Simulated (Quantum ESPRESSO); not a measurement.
# AlAs: band edges against volume

How do the gap and the masses of AlAs follow its volume? The cell was relaxed beforehand at this level; its volume lies 1.0 % over that of the starting entry.

Program: Quantum ESPRESSO 7.5. Level of theory: DFT PBEsol, scalar-relativistic, plane waves, GBRV ultrasoft pseudopotentials. Results are calculated unless marked as measured.

Most raw output is cut from this account.

**1. The starting structure**

Symmetry: F-43m, No. 216, cubic system. Conventional cell: a = 5.680 Å, b = 5.680 Å, c = 5.680 Å, α = 90.00°, β = 90.00°, γ = 90.00°. Nearest to Al lie 4 As at 2.46 Å. Nearest to As lie 4 Al at 2.46 Å. Farther neighbours are not listed.

**2. Ground state**

The ground state of the cell from which the strained cells are made.

scf.in

```
&control
   calculation = 'scf'
   prefix = 'x'
   outdir = './tmp'
   pseudo_dir = './pseudo'
   tprnfor = .true.
   tstress = .true.
/
&system
   ibrav = 0
   nat = 2
   ntyp = 2
   ecutwfc = 40.0
   ecutrho = 240.0
   occupations = 'fixed'
   nbnd = 6
/
&electrons
   conv_thr = 1.0d-12
   mixing_beta = 0.7
   electron_maxstep = 100
/
ATOMIC_SPECIES
 Al     26.9815  Al.upf
 As     74.9216  As.upf
CELL_PARAMETERS angstrom
     0.000000000    2.839927579    2.839927579
     2.839927579    0.000000000    2.839927579
     2.839927579    2.839927579    0.000000000
ATOMIC_POSITIONS crystal
 Al     0.000000000   0.000000000   0.000000000
 As     0.750000000   0.750000000   0.750000000
K_POINTS automatic
 6 6 6 0 0 0
```

Command:

```bash
OMP_NUM_THREADS=1 mpirun -n 3 pw.x -nk 3 -in scf.in > scf.out
```

Elapsed: 5 s, on 3 MPI ranks of Intel Xeon at 2.80GHz (Skylake/Cascade Lake), shared host; peak memory 0.08 GiB; 14 s of CPU time.

This step gave:

| Item | Value |
| --- | --- |
| free energy | -635.5158 eV |
| energy per atom | -317.7579 eV |
| volume per atom | 22.90 Å³ |
| pressure | 0.002 GPa |
| gap on the ground-state mesh | 1.329 eV |

At this level the gap is 1.33 eV on the k-mesh of the self-consistent run, which can miss the band edges.

**3. Cell, V/V0 = 1**

The unstrained member of the series.

scf.in, as its differences from that of step 2:

```diff
@@ -14,7 +14,8 @@
    ecutrho = 240.0
-   occupations = 'fixed'
-   nbnd = 6
+   occupations = 'smearing'
+   smearing = 'gaussian'
+   degauss = 0.001
 /
 &electrons
-   conv_thr = 1.0d-12
+   conv_thr = 1.0d-10
    mixing_beta = 0.7
```

The job ended after 4.3 s (3 MPI ranks; peak memory 0.08 GiB).

The pressure is 0.00 GPa.

The run ends at a pressure of 0.00 GPa.

**4. Band edges, V/V0 = 1**

The curvature is taken from levels at small steps around each extremum, in 13 directions and at two step lengths.

bands.in

```
&control
  verbosity = 'high'
   calculation = 'bands'
   prefix = 'x'
   outdir = './tmp'
   pseudo_dir = './pseudo'
/
&system
  nbnd = 12
   ibrav = 0
   nat = 2
   ntyp = 2
   ecutwfc = 40.0
   ecutrho = 240.0
   occupations = 'smearing'
   smearing = 'gaussian'
   degauss = 0.001
/
&electrons
  diago_full_acc = .true.
  diago_thr_init = 1.0d-9
   conv_thr = 1.0d-10
   mixing_beta = 0.7
   electron_maxstep = 100
/
ATOMIC_SPECIES
 Al     26.9815  Al.upf
 As     74.9216  As.upf
CELL_PARAMETERS angstrom
     0.000000000    2.839927579    2.839927579
     2.839927579    0.000000000    2.839927579
     2.839927579    2.839927579    0.000000000
ATOMIC_POSITIONS crystal
 Al     0.000000000   0.000000000   0.000000000
 As     0.750000000   0.750000000   0.750000000
K_POINTS crystal
 212
   0.000000000 -0.500000000 -0.500000000 1
   0.000000000 -0.481920460 -0.481920460 1
   0.018079540 -0.500000000 -0.481920460 1
   0.018079540 -0.481920460 -0.500000000 1
   0.012784166 -0.487215834 -0.474431669 1
  -0.012784166 -0.487215834 -0.500000000 1
   0.012784166 -0.474431669 -0.487215834 1
  -0.012784166 -0.500000000 -0.487215834 1
      [... 204 more points cut here ...]
```

Command:

```bash
OMP_NUM_THREADS=1 mpirun -n 3 pw.x -nk 3 -in bands.in > bands.out
```

Elapsed: 24 s, on 3 MPI ranks; peak memory 0.08 GiB.

Principal masses from central differences at 0.008 and 0.03 1/Å; none where several bands meet, where no mass tensor could be fitted or where the gap at the point is too small for a parabola; 0.04 and 0.08 1/Å away from Γ, extrapolated to zero step, since the plane-wave count jumps with k. Band extrema:

```csv
band,point,k1,k2,k3,valleys in the zone,degeneracy,E - E_VBM (eV),direct gap there (eV),m1 (m_e),m2 (m_e),m3 (m_e),DOS mass of one valley (m_e),conductivity mass (m_e),non-parabolicity (1/eV)
conduction,X,0,0.5,0.5,3,1,1.329,3.509,0.233,0.233,0.839,0.357,0.307,-
conduction,Γ,0,0,0,1,1,1.866,1.866,0.105,0.105,0.105,0.105,0.105,0.67
conduction,L,0,0,-0.5,4,1,2.015,2.843,0.139,0.139,1.66,0.317,0.2,-
valence,Γ,0,0,0,1,3,0,1.866,-,-,-,-,-,-
```

The gap is 1.329 eV. Spin–orbit coupling, left out, would remix the top valence bands.

**5. Cell, V/V0 = 0.98**

The volume is imposed; shape and ions relax where symmetry leaves them free.

The cell differs from the one that the last finished run ended in (a 4.016 → 3.989 Å, b 4.016 → 3.989 Å, c 4.016 → 3.989 Å).

scf.in, as its differences from that of step 3:

```diff
@@ -27,5 +27,5 @@
 CELL_PARAMETERS angstrom
-     0.000000000    2.839927579    2.839927579
-     2.839927579    0.000000000    2.839927579
-     2.839927579    2.839927579    0.000000000
+     0.000000000    2.820867088    2.820867088
+     2.820867088    0.000000000    2.820867088
+     2.820867088    2.820867088    0.000000000
 ATOMIC_POSITIONS crystal
```

Command:

```bash
OMP_NUM_THREADS=1 mpirun -n 3 pw.x -nk 3 -in scf.in > scf.out
```

It took 4.4 s on 3 MPI ranks; peak memory 0.17 GiB; 12 s of CPU time.

The pressure is 1.53 GPa.

The run ends at a pressure of 1.53 GPa.

**6. Band edges, V/V0 = 0.98**

bands.in

```
&control
  verbosity = 'high'
   calculation = 'bands'
   prefix = 'x'
   outdir = './tmp'
   pseudo_dir = './pseudo'
/
&system
  nbnd = 12
   ibrav = 0
   nat = 2
   ntyp = 2
   ecutwfc = 40.0
   ecutrho = 240.0
   occupations = 'smearing'
   smearing = 'gaussian'
   degauss = 0.001
/
&electrons
  diago_full_acc = .true.
  diago_thr_init = 1.0d-9
   conv_thr = 1.0d-10
   mixing_beta = 0.7
   electron_maxstep = 100
/
ATOMIC_SPECIES
 Al     26.9815  Al.upf
 As     74.9216  As.upf
CELL_PARAMETERS angstrom
     0.000000000    2.820867088    2.820867088
     2.820867088    0.000000000    2.820867088
     2.820867088    2.820867088    0.000000000
ATOMIC_POSITIONS crystal
 Al     0.000000000   0.000000000   0.000000000
 As     0.750000000   0.750000000   0.750000000
K_POINTS crystal
 159
   0.000000000  0.500000000  0.500000000 1
   0.000000000  0.517958198  0.517958198 1
   0.017958198  0.500000000  0.517958198 1
   0.017958198  0.517958198  0.500000000 1
   0.012698363  0.512698363  0.525396727 1
  -0.012698363  0.512698363  0.500000000 1
   0.012698363  0.525396727  0.512698363 1
  -0.012698363  0.500000000  0.512698363 1
      [... 151 more points cut here ...]
```

Command:

```bash
OMP_NUM_THREADS=1 mpirun -n 3 pw.x -nk 3 -in bands.in > bands.out
```

The job ended after 16 s (3 MPI ranks; peak memory 0.17 GiB; 48 s of CPU time).

Principal masses from central differences at 0.008 and 0.03 1/Å; none where several bands meet, where no mass tensor could be fitted or where the gap at the point is too small for a parabola; 0.04 and 0.08 1/Å away from Γ, extrapolated to zero step, since the plane-wave count jumps with k. Band extrema:

```csv
band,point,k1,k2,k3,valleys in the zone,degeneracy,E - E_VBM (eV),direct gap there (eV),m1 (m_e),m2 (m_e),m3 (m_e),DOS mass of one valley (m_e),conductivity mass (m_e),non-parabolicity (1/eV)
conduction,X,0,0.5,0.5,3,1,1.293,3.52,0.23,0.23,0.818,0.351,0.303,-
conduction,Γ,0,0,0,1,1,2.023,2.023,0.111,0.111,0.111,0.111,0.111,0.64
valence,Γ,0,0,0,1,3,0,2.023,-,-,-,-,-,-
```

The gap is 1.293 eV, -35 meV against the first member of the series.

**7. Cell, V/V0 = 1.02**

The cell differs from the one that the last finished run ended in (a 3.989 → 4.043 Å, b 3.989 → 4.043 Å, c 3.989 → 4.043 Å).

scf.in, as its differences from that of step 5:

```diff
@@ -27,5 +27,5 @@
 CELL_PARAMETERS angstrom
-     0.000000000    2.820867088    2.820867088
-     2.820867088    0.000000000    2.820867088
-     2.820867088    2.820867088    0.000000000
+     0.000000000    2.858735595    2.858735595
+     2.858735595    0.000000000    2.858735595
+     2.858735595    2.858735595    0.000000000
 ATOMIC_POSITIONS crystal
```

Command:

```bash
OMP_NUM_THREADS=1 mpirun -n 3 pw.x -nk 3 -in scf.in > scf.out
```

Elapsed: 3.7 s, on 3 MPI ranks; peak memory 0.17 GiB.

The pressure is -1.38 GPa.

The run ends at a pressure of -1.38 GPa.

**8. Band edges, V/V0 = 1.02**

bands.in

```
&control
  verbosity = 'high'
   calculation = 'bands'
   prefix = 'x'
   outdir = './tmp'
   pseudo_dir = './pseudo'
/
&system
  nbnd = 12
   ibrav = 0
   nat = 2
   ntyp = 2
   ecutwfc = 40.0
   ecutrho = 240.0
   occupations = 'smearing'
   smearing = 'gaussian'
   degauss = 0.001
/
&electrons
  diago_full_acc = .true.
  diago_thr_init = 1.0d-9
   conv_thr = 1.0d-10
   mixing_beta = 0.7
   electron_maxstep = 100
/
ATOMIC_SPECIES
 Al     26.9815  Al.upf
 As     74.9216  As.upf
CELL_PARAMETERS angstrom
     0.000000000    2.858735595    2.858735595
     2.858735595    0.000000000    2.858735595
     2.858735595    2.858735595    0.000000000
ATOMIC_POSITIONS crystal
 Al     0.000000000   0.000000000   0.000000000
 As     0.750000000   0.750000000   0.750000000
K_POINTS crystal
 159
   0.000000000  0.500000000  0.500000000 1
   0.000000000  0.518199276  0.518199276 1
   0.018199276  0.500000000  0.518199276 1
   0.018199276  0.518199276  0.500000000 1
   0.012868831  0.512868831  0.525737663 1
  -0.012868831  0.512868831  0.500000000 1
   0.012868831  0.525737663  0.512868831 1
  -0.012868831  0.500000000  0.512868831 1
      [... 151 more points cut here ...]
```

Command:

```bash
OMP_NUM_THREADS=1 mpirun -n 3 pw.x -nk 3 -in bands.in > bands.out
```

It took 16 s on 3 MPI ranks; peak memory 0.17 GiB.

Principal masses from central differences at 0.008 and 0.03 1/Å; none where several bands meet, where no mass tensor could be fitted or where the gap at the point is too small for a parabola; 0.04 and 0.08 1/Å away from Γ, extrapolated to zero step, since the plane-wave count jumps with k. Band extrema:

```csv
band,point,k1,k2,k3,valleys in the zone,degeneracy,E - E_VBM (eV),direct gap there (eV),m1 (m_e),m2 (m_e),m3 (m_e),DOS mass of one valley (m_e),conductivity mass (m_e),non-parabolicity (1/eV)
conduction,X,0,0.5,0.5,3,1,1.362,3.498,0.236,0.236,0.86,0.363,0.311,-
conduction,Γ,0,0,0,1,1,1.714,1.714,0.0991,0.0991,0.0991,0.0991,0.0991,0.7
valence,Γ,0,0,0,1,3,0,1.714,-,-,-,-,-,-
```

The gap is 1.362 eV, +33 meV against the first member of the series.

**9. Cell, V/V0 = 0.96**

The cell differs from the one that the last finished run ended in (a 4.043 → 3.962 Å, b 4.043 → 3.962 Å, c 4.043 → 3.962 Å).

scf.in, as its differences from that of step 7:

```diff
@@ -27,5 +27,5 @@
 CELL_PARAMETERS angstrom
-     0.000000000    2.858735595    2.858735595
-     2.858735595    0.000000000    2.858735595
-     2.858735595    2.858735595    0.000000000
+     0.000000000    2.801545474    2.801545474
+     2.801545474    0.000000000    2.801545474
+     2.801545474    2.801545474    0.000000000
 ATOMIC_POSITIONS crystal
```

Command:

```bash
OMP_NUM_THREADS=1 mpirun -n 3 pw.x -nk 3 -in scf.in > scf.out
```

Elapsed: 3.6 s, on 3 MPI ranks; peak memory 0.18 GiB; 10 s of CPU time.

The pressure is 3.23 GPa.

The run ends at a pressure of 3.23 GPa.

**10. Band edges, V/V0 = 0.96**

bands.in

```
&control
  verbosity = 'high'
   calculation = 'bands'
   prefix = 'x'
   outdir = './tmp'
   pseudo_dir = './pseudo'
/
&system
  nbnd = 12
   ibrav = 0
   nat = 2
   ntyp = 2
   ecutwfc = 40.0
   ecutrho = 240.0
   occupations = 'smearing'
   smearing = 'gaussian'
   degauss = 0.001
/
&electrons
  diago_full_acc = .true.
  diago_thr_init = 1.0d-9
   conv_thr = 1.0d-10
   mixing_beta = 0.7
   electron_maxstep = 100
/
ATOMIC_SPECIES
 Al     26.9815  Al.upf
 As     74.9216  As.upf
CELL_PARAMETERS angstrom
     0.000000000    2.801545474    2.801545474
     2.801545474    0.000000000    2.801545474
     2.801545474    2.801545474    0.000000000
ATOMIC_POSITIONS crystal
 Al     0.000000000   0.000000000   0.000000000
 As     0.750000000   0.750000000   0.750000000
K_POINTS crystal
 159
   0.000000000  0.500000000  0.500000000 1
   0.000000000  0.517835192  0.517835192 1
   0.017835192  0.500000000  0.517835192 1
   0.017835192  0.517835192  0.500000000 1
   0.012611386  0.512611386  0.525222771 1
  -0.012611386  0.512611386  0.500000000 1
   0.012611386  0.525222771  0.512611386 1
  -0.012611386  0.500000000  0.512611386 1
      [... 151 more points cut here ...]
```

Command:

```bash
OMP_NUM_THREADS=1 mpirun -n 3 pw.x -nk 3 -in bands.in > bands.out
```

It took 15 s on 3 MPI ranks; peak memory 0.18 GiB.

Principal masses from central differences at 0.008 and 0.03 1/Å; none where several bands meet, where no mass tensor could be fitted or where the gap at the point is too small for a parabola; 0.04 and 0.08 1/Å away from Γ, extrapolated to zero step, since the plane-wave count jumps with k. Band extrema:

```csv
band,point,k1,k2,k3,valleys in the zone,degeneracy,E - E_VBM (eV),direct gap there (eV),m1 (m_e),m2 (m_e),m3 (m_e),DOS mass of one valley (m_e),conductivity mass (m_e),non-parabolicity (1/eV)
conduction,X,0,0.5,0.5,3,1,1.256,3.531,0.228,0.228,0.798,0.346,0.299,-
conduction,Γ,0,0,0,1,1,2.185,2.185,0.118,0.118,0.118,0.118,0.118,0.62
valence,Γ,0,0,0,1,3,0,2.185,-,-,-,-,-,-
```

The gap is 1.256 eV, -73 meV against the first member of the series.

**11. Cell, V/V0 = 1.04**

The cell differs from the one that the last finished run ended in (a 3.962 → 4.069 Å, b 3.962 → 4.069 Å, c 3.962 → 4.069 Å).

scf.in, as its differences from that of step 9:

```diff
@@ -27,5 +27,5 @@
 CELL_PARAMETERS angstrom
-     0.000000000    2.801545474    2.801545474
-     2.801545474    0.000000000    2.801545474
-     2.801545474    2.801545474    0.000000000
+     0.000000000    2.877299333    2.877299333
+     2.877299333    0.000000000    2.877299333
+     2.877299333    2.877299333    0.000000000
 ATOMIC_POSITIONS crystal
```

Command:

```bash
OMP_NUM_THREADS=1 mpirun -n 3 pw.x -nk 3 -in scf.in > scf.out
```

Elapsed: 4.4 s, on 3 MPI ranks; peak memory 0.18 GiB; 12 s of CPU time.

The pressure is -2.61 GPa.

The run ends at a pressure of -2.61 GPa.

**12. Band edges, V/V0 = 1.04**

bands.in

```
&control
  verbosity = 'high'
   calculation = 'bands'
   prefix = 'x'
   outdir = './tmp'
   pseudo_dir = './pseudo'
/
&system
  nbnd = 12
   ibrav = 0
   nat = 2
   ntyp = 2
   ecutwfc = 40.0
   ecutrho = 240.0
   occupations = 'smearing'
   smearing = 'gaussian'
   degauss = 0.001
/
&electrons
  diago_full_acc = .true.
  diago_thr_init = 1.0d-9
   conv_thr = 1.0d-10
   mixing_beta = 0.7
   electron_maxstep = 100
/
ATOMIC_SPECIES
 Al     26.9815  Al.upf
 As     74.9216  As.upf
CELL_PARAMETERS angstrom
     0.000000000    2.877299333    2.877299333
     2.877299333    0.000000000    2.877299333
     2.877299333    2.877299333    0.000000000
ATOMIC_POSITIONS crystal
 Al     0.000000000   0.000000000   0.000000000
 As     0.750000000   0.750000000   0.750000000
K_POINTS crystal
 159
   0.000000000  0.500000000  0.500000000 1
   0.000000000  0.518317456  0.518317456 1
   0.018317456  0.500000000  0.518317456 1
   0.018317456  0.518317456  0.500000000 1
   0.012952398  0.512952398  0.525904795 1
  -0.012952398  0.512952398  0.500000000 1
   0.012952398  0.525904795  0.512952398 1
  -0.012952398  0.500000000  0.512952398 1
      [... 151 more points cut here ...]
```

Command:

```bash
OMP_NUM_THREADS=1 mpirun -n 3 pw.x -nk 3 -in bands.in > bands.out
```

It took 18 s on 3 MPI ranks; peak memory 0.18 GiB; 52 s of CPU time.

Principal masses from central differences at 0.008 and 0.03 1/Å; none where several bands meet, where no mass tensor could be fitted or where the gap at the point is too small for a parabola; 0.04 and 0.08 1/Å away from Γ, extrapolated to zero step, since the plane-wave count jumps with k. Band extrema:

```csv
band,point,k1,k2,k3,valleys in the zone,degeneracy,E - E_VBM (eV),direct gap there (eV),m1 (m_e),m2 (m_e),m3 (m_e),DOS mass of one valley (m_e),conductivity mass (m_e),non-parabolicity (1/eV)
conduction,X,0,0.5,0.5,3,1,1.393,3.486,0.238,0.238,0.885,0.369,0.315,-
conduction,Γ,0,0,0,1,1,1.568,1.568,0.0929,0.0929,0.0929,0.0929,0.0929,0.75
valence,Γ,0,0,0,1,3,0,1.568,-,-,-,-,-,-
```

The gap is 1.393 eV, +65 meV against the first member of the series.

**13. Cell, V/V0 = 0.94**

The cell differs from the one that the last finished run ended in (a 4.069 → 3.934 Å, b 4.069 → 3.934 Å, c 4.069 → 3.934 Å).

scf.in, as its differences from that of step 11:

```diff
@@ -27,5 +27,5 @@
 CELL_PARAMETERS angstrom
-     0.000000000    2.877299333    2.877299333
-     2.877299333    0.000000000    2.877299333
-     2.877299333    2.877299333    0.000000000
+     0.000000000    2.781953606    2.781953606
+     2.781953606    0.000000000    2.781953606
+     2.781953606    2.781953606    0.000000000
 ATOMIC_POSITIONS crystal
```

Command:

```bash
OMP_NUM_THREADS=1 mpirun -n 3 pw.x -nk 3 -in scf.in > scf.out
```

Run time: 4.3 s. Hardware: 3 MPI ranks; peak memory 0.18 GiB.

The pressure is 5.12 GPa.

The run ends at a pressure of 5.12 GPa.

**14. Band edges, V/V0 = 0.94**

bands.in

```
&control
  verbosity = 'high'
   calculation = 'bands'
   prefix = 'x'
   outdir = './tmp'
   pseudo_dir = './pseudo'
/
&system
  nbnd = 12
   ibrav = 0
   nat = 2
   ntyp = 2
   ecutwfc = 40.0
   ecutrho = 240.0
   occupations = 'smearing'
   smearing = 'gaussian'
   degauss = 0.001
/
&electrons
  diago_full_acc = .true.
  diago_thr_init = 1.0d-9
   conv_thr = 1.0d-10
   mixing_beta = 0.7
   electron_maxstep = 100
/
ATOMIC_SPECIES
 Al     26.9815  Al.upf
 As     74.9216  As.upf
CELL_PARAMETERS angstrom
     0.000000000    2.781953606    2.781953606
     2.781953606    0.000000000    2.781953606
     2.781953606    2.781953606    0.000000000
ATOMIC_POSITIONS crystal
 Al     0.000000000   0.000000000   0.000000000
 As     0.750000000   0.750000000   0.750000000
K_POINTS crystal
 159
   0.000000000  0.500000000  0.500000000 1
   0.000000000  0.517710467  0.517710467 1
   0.017710467  0.500000000  0.517710467 1
   0.017710467  0.517710467  0.500000000 1
   0.012523191  0.512523191  0.525046382 1
  -0.012523191  0.512523191  0.500000000 1
   0.012523191  0.525046382  0.512523191 1
  -0.012523191  0.500000000  0.512523191 1
      [... 151 more points cut here ...]
```

Command:

```bash
OMP_NUM_THREADS=1 mpirun -n 3 pw.x -nk 3 -in bands.in > bands.out
```

The job ended after 20 s (3 MPI ranks; peak memory 0.18 GiB).

Principal masses from central differences at 0.008 and 0.03 1/Å; none where several bands meet, where no mass tensor could be fitted or where the gap at the point is too small for a parabola; 0.04 and 0.08 1/Å away from Γ, extrapolated to zero step, since the plane-wave count jumps with k. Band extrema:

```csv
band,point,k1,k2,k3,valleys in the zone,degeneracy,E - E_VBM (eV),direct gap there (eV),m1 (m_e),m2 (m_e),m3 (m_e),DOS mass of one valley (m_e),conductivity mass (m_e),non-parabolicity (1/eV)
conduction,X,0,0.5,0.5,3,1,1.216,3.541,0.225,0.225,0.78,0.34,0.295,-
conduction,Γ,0,0,0,1,1,2.353,2.353,0.124,0.124,0.124,0.124,0.124,-
valence,Γ,0,0,0,1,3,0,2.353,-,-,-,-,-,-
```

The gap is 1.216 eV, -113 meV against the first member of the series.

**15. Cell, V/V0 = 1.06**

The cell differs from the one that the last finished run ended in (a 3.934 → 4.095 Å, b 3.934 → 4.095 Å, c 3.934 → 4.095 Å).

scf.in, as its differences from that of step 13:

```diff
@@ -27,5 +27,5 @@
 CELL_PARAMETERS angstrom
-     0.000000000    2.781953606    2.781953606
-     2.781953606    0.000000000    2.781953606
-     2.781953606    2.781953606    0.000000000
+     0.000000000    2.895626574    2.895626574
+     2.895626574    0.000000000    2.895626574
+     2.895626574    2.895626574    0.000000000
 ATOMIC_POSITIONS crystal
```

Command:

```bash
OMP_NUM_THREADS=1 mpirun -n 3 pw.x -nk 3 -in scf.in > scf.out
```

The job ended after 4.1 s (3 MPI ranks; peak memory 0.18 GiB).

The pressure is -3.73 GPa.

The run ends at a pressure of -3.73 GPa.

(Part 1 of 2 ends here.)

[Launcher and loader lines and one remark on files are left out of these logs.]

[Logs are printed without paths, hosts, clocks, repeated set-up lines and the standing remarks that a program may print on its own settings, such as how far it seeks lower states.]

[Hosts, paths, dates, database ids (printed as entryN), source tags and the programs' standing remarks are cut or masked in the printed files.]
